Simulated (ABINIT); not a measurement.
# ZnSe (Stilleite): making up for missing bands

Can a closure trick stand in for empty bands in GW on ZnSe (Stilleite)?

Method: PBE and many-body steps on it, plane waves, in ABINIT 10.8.3.

## (1) The starting structure

The structure is cubic, space group F-43m (No. 216). The conventional cell has a = 5.668 Å, b = 5.668 Å, c = 5.668 Å, α = 90.00°, β = 90.00°, γ = 90.00°. Nearest to Zn lie 4 Se at 2.45 Å. Nearest to Se lie 4 Zn at 2.45 Å. Farther neighbours and most contacts between anions are not listed.

The cell and positions come from the Crystallography Open Database and are kept as given unless a step says otherwise.

## (2) Empty states on the mesh, 4×4×4 mesh, 161 bands

This step: ABINIT 10.8.3; DFT, PBE, plane waves, norm-conserving pseudopotentials.

The sums over transitions need many empty states on a uniform mesh; this step solves for them.

Contents of run.abi:

```
acell 3*1.0 Angstrom
rprim 
  -0.000000000000 2.833800000000 2.833800000000
  2.833800000000 0.000000000000 2.833800000000
  2.833800000000 2.833800000000 -0.000000000000
ntypat 2
znucl 30 34
natom 2
typat 1 2
xred 
  0.000000000000 0.000000000000 0.000000000000
  0.250000000000 0.250000000000 0.250000000000
pp_dirpath "pseudos"
pseudos "Zn.upf, Se.upf"
ecut 39
ngkpt 4 4 4
nshiftk 1
shiftk 0 0 0
kptopt 1
chksymbreak 0
irdden 1
istwfk *1
nband 161
prtvol 0
optdriver 6
gwr_task "HDIAGO"
paral_kgb 0
occopt 1
indata_prefix "in"
outdata_prefix "out"
tmpdata_prefix "tmp"
```

Launch:

```sh
> OMP_NUM_THREADS=1 mpirun -n 4 abinit run.abi > log
```

The log of the run:

```text
.Version 10.8.3 of ABINIT. v10.8.2 released Aug 2026.

 Symmetries : space group F-4 3 m (#216); Bravais cF (face-center cubic)
[... echo of the input left out ...]
== DATASET  1 ==================================================================
-   mpi_nproc: 4, omp_nthreads: 1 (-1 if OMP is not activated)

--- !DatasetInfo
iteration_state: {dtset: 1, }
dimensions: {natom: 2, nkpt: 8, mband: 161, nsppol: 1, nspinor: 1, nspden: 1, mpw: 3591, }
cutoff_energies: {ecut:  39.0, pawecutdg:  -1.0, }
[...]
Direct band gap semiconductor
 Fundamental gap:     1.288 (eV)
   VBM:     3.405 (eV) at k: [ 0.0000E+00,  0.0000E+00,  0.0000E+00]
   CBM:     4.693 (eV) at k: [ 0.0000E+00,  0.0000E+00,  0.0000E+00]
 Direct gap:         1.288 (eV) at k: [ 0.0000E+00,  0.0000E+00,  0.0000E+00]

== END DATASET(S) ==============================================================
================================================================================

 -outvars: echo values of variables after computation  --------
           etotal      0.0000000000E+00
            nband         161
             nkpt           8
          spgroup         216
 [... the other variables as echoed above ...]

 Calculation completed.
```

It took 48 s on 4 MPI ranks of Intel Xeon Platinum 8488C (Sapphire Rapids), shared host; peak memory 3 GiB; 3.2 min of CPU time.

Numbers from this step:

```
gap                                                           : 1.288 eV
k of the valence top                                          : 0, 0, 0
k of the conduction bottom                                    : 0, 0, 0
least direct gap                                              : 1.288 eV
k points computed                                             : 8
lowest point of the top converged band, above the valence top : 110.4414 eV
```

On this mesh the gap is 1.288 eV.

The density comes from a self-consistent run that is not shown.

## (3) Screening, 4×4×4 mesh, 153 bands, screening to 190.5 eV

The RPA dielectric matrix is built and inverted for each q.

This step: RPA screening on PBE, plane waves, norm-conserving pseudopotentials.

run.abi: that of step 2 with these lines changed.

```diff
@@ -20,10 +20,11 @@
 chksymbreak 0
-irdden 1
 istwfk *1
-nband 161
-prtvol 0
-optdriver 6
-gwr_task "HDIAGO"
-paral_kgb 0
 occopt 1
+irdwfk 1
+optdriver 3
+nband 153
+ecuteps 7
+inclvkb 2
+awtr 1
+symchi 1
 indata_prefix "in"
```

The log of the run:

```text
.Version 10.8.3 of ABINIT. v10.8.2 released Aug 2026.

 Symmetries : space group F-4 3 m (#216); Bravais cF (face-center cubic)
[... echo of the input left out ...]
== DATASET  1 ==================================================================
-   mpi_nproc: 4, omp_nthreads: 1 (-1 if OMP is not activated)

--- !DatasetInfo
iteration_state: {dtset: 1, }
dimensions: {natom: 2, nkpt: 8, mband: 153, nsppol: 1, nspinor: 1, nspden: 1, mpw: 3591, }
cutoff_energies: {ecut:  39.0, pawecutdg:  -1.0, }
electrons: {nelect:   3.60000000E+01, charge:   0.00000000E+00, occopt:   1.00000000E+00, tsmear:   1.00000000E-02, }

 SCREENING: Calculation of the susceptibility and dielectric matrices

 Based on a program developped by R.W. Godby, V. Olevano, G. Onida, and L. Reining.
 Incorporated in ABINIT by V. Olevano, G.-M. Rignanese, and M. Torrent.
.Using double precision arithmetic ; gwpc =  8

[... cell and pseudopotentials left out ...]
--------------------------------------------------------------------------------

 ==== K-mesh for the wavefunctions ====
 Number of points in the irreducible wedge :     8
[... list of points left out ...]
 Together with 24 symmetry operations and time-reversal symmetry
 yields    64 points in the full Brillouin Zone.

 ==== Q-mesh for the screening function ====
 Number of points in the irreducible wedge :     8
[... list of points left out ...]
 Together with 24 symmetry operations and time-reversal symmetry
 yields    64 points in the full Brillouin Zone.

 setmesh: FFT mesh size selected  =    32x   32x   32
          total number of points  =        32768

 vcoul_init : cutoff-mode = AUXILIARY_FUNCTION
 q-points for optical limit:   1
     1)      0.000010    0.000020    0.000030

- screening: taking advantage of time-reversal symmetry
- Maximum band index for partially occupied states nbvw = 18
- Remaining bands to be divided among processors   nbcw = 135
- Number of bands treated by each node ~33

 Number of electrons calculated from density =   36.0000; Expected =   36.0000
 average of density, n =  0.117211
 r_s =    1.2676
 omega_plasma =   33.0248 [eV]

 calculating chi0 at frequencies [eV] :
  1    0.000000E+00    0.000000E+00
  2    0.000000E+00    3.302477E+01

--------------------------------------------------------------------------------
  q-point number  1        q = ( 0.000000, 0.000000, 0.000000) [r.l.u.]
--------------------------------------------------------------------------------
[... chi0 elements left out ...]
 For q-point:  0.000010 0.000020 0.000030
  dielectric constant =  14.0448
  dielectric constant without local fields =  15.0042

  Average fulfillment of the sum rule on Im[epsilon] for q-point    1 :     57.71  [%]
[... wings left out ...]
  q-point number  2        q = ( 0.250000, 0.000000, 0.000000) [r.l.u.]
--------------------------------------------------------------------------------
[... chi0 elements left out ...]
  Average fulfillment of the sum rule on Im[epsilon] for q-point    2 :     69.26  [%]

 [... 6 further q-points ...]
```

Run time: 55 s. Hardware: 4 MPI ranks; peak memory 1.3 GiB.

Numbers from this step:

* ε∞ with local fields, on this mesh, along the program's q direction: 14.04
* the same without local fields: 15.00
* plasma frequency: 33.02 eV
* plane waves in the screening matrix: 283

Local fields lower ε∞ by 6 %. On a Γ-centred mesh this coarse the value itself is usually too large, while a short band sum pulls it down.

## (4) 153 bands

The self-energy is evaluated for the states that the input lists, and the levels follow from it, in one-shot runs by the linearised quasiparticle equation.

This step: G0W0 on PBE, plane waves, norm-conserving pseudopotentials.

run.abi: that of step 3 with these lines changed.

```diff
@@ -23,8 +23,15 @@
 irdwfk 1
-optdriver 3
+optdriver 4
 nband 153
+gwcalctyp 0
+ecutsigx 39
+symsigma 1
+nkptgw 1
+kptgw 
+  0.0000000000 0.0000000000 0.0000000000
+bdgw 
+  16 22
 ecuteps 7
-inclvkb 2
-awtr 1
-symchi 1
+irdscr 1
+ppmodel 1
 indata_prefix "in"
```

The log of the run:

```text
.Version 10.8.3 of ABINIT. v10.8.2 released Aug 2026.

 Symmetries : space group F-4 3 m (#216); Bravais cF (face-center cubic)
[... echo of the input left out ...]
== DATASET  1 ==================================================================
-   mpi_nproc: 4, omp_nthreads: 1 (-1 if OMP is not activated)

--- !DatasetInfo
iteration_state: {dtset: 1, }
dimensions: {natom: 2, nkpt: 8, mband: 153, nsppol: 1, nspinor: 1, nspden: 1, mpw: 3591, }
cutoff_energies: {ecut:  39.0, pawecutdg:  -1.0, }
electrons: {nelect:   3.60000000E+01, charge:   0.00000000E+00, occopt:   1.00000000E+00, tsmear:   1.00000000E-02, }

 SIGMA: Calculation of the GW corrections

 Based on a program developped by R.W. Godby, V. Olevano, G. Onida, and L. Reining.
 Incorporated in ABINIT by V. Olevano, G.-M. Rignanese, and M. Torrent.
.Using double precision arithmetic ; gwpc =  8

[... cell and pseudopotentials left out ...]
--------------------------------------------------------------------------------

 ==== K-mesh for the wavefunctions ====
 Number of points in the irreducible wedge :     8
[... list of points left out ...]
 Together with 24 symmetry operations and time-reversal symmetry
 yields    64 points in the full Brillouin Zone.

 ==== Q-mesh for screening function ====
 Number of points in the irreducible wedge :     8
[... list of points left out ...]
 Together with 24 symmetry operations and time-reversal symmetry
 yields    64 points in the full Brillouin Zone.

 vcoul_init : cutoff-mode = AUXILIARY_FUNCTION
 q-points for optical limit:   1
     1)      0.000010    0.000020    0.000030
 setmesh: FFT mesh size selected  =    45x   45x   45
          total number of points  =        91125

 Number of electrons calculated from density =   36.0000; Expected =   36.0000
 average of density, n =  0.117211
 r_s =    1.2676
 omega_plasma =   33.0248 [eV]

 === KS Band Gaps ===
  >>>> For spin  1
   Minimum direct gap =   1.2881 [eV], located at k-point      :   0.0000  0.0000  0.0000
   Fundamental gap    =   1.2881 [eV], Top of valence bands at :   0.0000  0.0000  0.0000
                                       Bottom of conduction at :   0.0000  0.0000  0.0000
 SIGMA fundamental parameters:
 PLASMON POLE MODEL  1
 number of plane-waves for SigmaX                 3527
 number of plane-waves for SigmaC and W            283
 number of plane-waves for wavefunctions          3527
 number of bands                                   153
 number of independent spin polarizations            1
 number of spinorial components                      1
 number of k-points in IBZ                           8
 number of q-points in IBZ                           8
 number of symmetry operations                      24
 number of k-points in BZ                           64
 number of q-points in BZ                           64
 number of frequencies for dSigma/dE                 9
 frequency step for dSigma/dE [eV]                0.25
 number of omega for Sigma on real axis              0
 max omega for Sigma on real axis  [eV]           0.00
 zcut for avoiding poles [eV]                     0.10

 EPSILON^-1 parameters (SCR file):
 dimension of the eps^-1 matrix on file            283
 dimension of the eps^-1 matrix used               283
 number of plane-waves for wavefunctions          3527
 number of bands                                   153
 number of q-points in IBZ                           8
 number of frequencies                               2
 number of real frequencies                          1
 number of imag frequencies                          1

 matrix elements of self-energy operator (all in [eV])

 Perturbative Calculation

--- !SelfEnergy_ee
iteration_state: {dtset: 1, }
kpoint     : [   0.000,    0.000,    0.000, ]
spin       : 1
KS_gap     :    1.288
QP_gap     :    2.521
Delta_QP_KS:    1.233
data: !SigmaeeData |
     Band     E0 <VxcDFT>   SigX SigC(E0)      Z dSigC/dE  Sig(E)    E-E0       E
       16   3.405 -16.589 -20.446   2.207   0.799  -0.251 -17.908  -1.319   2.086
       17   3.405 -16.589 -20.446   2.207   0.799  -0.251 -17.908  -1.319   2.086
       18   3.405 -16.589 -20.446   2.207   0.799  -0.251 -17.908  -1.319   2.086
       19   4.693 -12.624  -8.875  -3.855   0.815  -0.226 -12.710  -0.086   4.607
       20   9.220 -10.891  -5.994  -4.454   0.813  -0.230 -10.531   0.360   9.580
       21   9.220 -10.891  -5.994  -4.454   0.813  -0.230 -10.531   0.360   9.580
       22   9.220 -10.891  -5.994  -4.454   0.813  -0.230 -10.531   0.360   9.580

== END DATASET(S) ==============================================================
================================================================================

 -outvars: echo values of variables after computation  --------
           etotal      0.0000000000E+00
            nband         153
             nkpt           8
          spgroup         216
 [... the other variables as echoed above ...]

 Calculation completed.
```

It took 9.5 s on 4 MPI ranks; peak memory 1.2 GiB.

Numbers from this step:

```
G0W0 gap on the points computed              : 2.521 eV
starting gap on the mesh                     : 1.288 eV
k of the valence top                         : 0, 0, 0
k of the conduction bottom                   : 0, 0, 0
Z at the valence top                         : 0.799
Z at the conduction bottom                   : 0.815
least direct G0W0 gap on the computed points : 2.521 eV
```

The gap on the mesh goes from 1.29 eV to 2.52 eV, a correction of +1.23 eV.

## (5) Screening, 4×4×4 mesh, 30 bands, screening to 190.5 eV

This step: RPA screening on PBE, plane waves, norm-conserving pseudopotentials.

run.abi: that of step 4 with these lines changed.

```diff
@@ -23,15 +23,8 @@
 irdwfk 1
-optdriver 4
-nband 153
-gwcalctyp 0
-ecutsigx 39
-symsigma 1
-nkptgw 1
-kptgw 
-  0.0000000000 0.0000000000 0.0000000000
-bdgw 
-  16 22
+optdriver 3
+nband 30
 ecuteps 7
-irdscr 1
-ppmodel 1
+inclvkb 2
+awtr 1
+symchi 1
 indata_prefix "in"
```

The log of the run:

```text
.Version 10.8.3 of ABINIT. v10.8.2 released Aug 2026.

 Symmetries : space group F-4 3 m (#216); Bravais cF (face-center cubic)
[... echo of the input left out ...]
== DATASET  1 ==================================================================
-   mpi_nproc: 4, omp_nthreads: 1 (-1 if OMP is not activated)

--- !DatasetInfo
iteration_state: {dtset: 1, }
dimensions: {natom: 2, nkpt: 8, mband: 30, nsppol: 1, nspinor: 1, nspden: 1, mpw: 3591, }
cutoff_energies: {ecut:  39.0, pawecutdg:  -1.0, }
electrons: {nelect:   3.60000000E+01, charge:   0.00000000E+00, occopt:   1.00000000E+00, tsmear:   1.00000000E-02, }

 SCREENING: Calculation of the susceptibility and dielectric matrices

 Based on a program developped by R.W. Godby, V. Olevano, G. Onida, and L. Reining.
 Incorporated in ABINIT by V. Olevano, G.-M. Rignanese, and M. Torrent.
.Using double precision arithmetic ; gwpc =  8

[... cell and pseudopotentials left out ...]
--------------------------------------------------------------------------------

 ==== K-mesh for the wavefunctions ====
 Number of points in the irreducible wedge :     8
[... list of points left out ...]
 Together with 24 symmetry operations and time-reversal symmetry
 yields    64 points in the full Brillouin Zone.

 ==== Q-mesh for the screening function ====
 Number of points in the irreducible wedge :     8
[... list of points left out ...]
 Together with 24 symmetry operations and time-reversal symmetry
 yields    64 points in the full Brillouin Zone.

 setmesh: FFT mesh size selected  =    32x   32x   32
          total number of points  =        32768

 vcoul_init : cutoff-mode = AUXILIARY_FUNCTION
 q-points for optical limit:   1
     1)      0.000010    0.000020    0.000030

- screening: taking advantage of time-reversal symmetry
- Maximum band index for partially occupied states nbvw = 18
- Remaining bands to be divided among processors   nbcw = 12
- Number of bands treated by each node ~3

 Number of electrons calculated from density =   36.0000; Expected =   36.0000
 average of density, n =  0.117211
 r_s =    1.2676
 omega_plasma =   33.0248 [eV]

 calculating chi0 at frequencies [eV] :
  1    0.000000E+00    0.000000E+00
  2    0.000000E+00    3.302477E+01

--------------------------------------------------------------------------------
  q-point number  1        q = ( 0.000000, 0.000000, 0.000000) [r.l.u.]
--------------------------------------------------------------------------------
[... chi0 elements left out ...]
 For q-point:  0.000010 0.000020 0.000030
  dielectric constant =  13.8231
  dielectric constant without local fields =  14.8999

  Average fulfillment of the sum rule on Im[epsilon] for q-point    1 :     11.60  [%]
[... wings left out ...]
  q-point number  2        q = ( 0.250000, 0.000000, 0.000000) [r.l.u.]
--------------------------------------------------------------------------------
[... chi0 elements left out ...]
  Average fulfillment of the sum rule on Im[epsilon] for q-point    2 :     23.16  [%]

 [... 6 further q-points ...]
```

Elapsed: 7.3 s, on 4 MPI ranks; peak memory 0.75 GiB.

Numbers from this step:

```
ε∞ with local fields, on this mesh, along the program's q direction : 13.82
the same without local fields                                       : 14.90
plasma frequency                                                    : 33.02 eV
plane waves in the screening matrix                                 : 283
```

(Part 1 of 2 ends here.)

[Paths, hosts, dates, memory and timing lines, banners, echoed tables and standing remarks are left out of the program output.]

[Logs are printed without paths, hosts, clocks, repeated set-up lines and the standing remarks that a program may print on its own settings, such as how far it seeks lower states.]

[Runs of the session that timed out or met a known fault of the program may be left out.]

[Hosts, paths, dates, database ids (printed as entryN), source tags and the programs' standing remarks are cut or masked in the printed files.]

[G0W0 gaps are taken among the corrected bands and points alone; a level outside them can change the order at an edge.]

[Where the unnamed code stands beside ABINIT at settings called matched, ABINIT's density can come from a denser mesh and the files from another edition; pairs whose starting gaps differed by over 0.03 eV were left out, so agreement reads better than it is.]
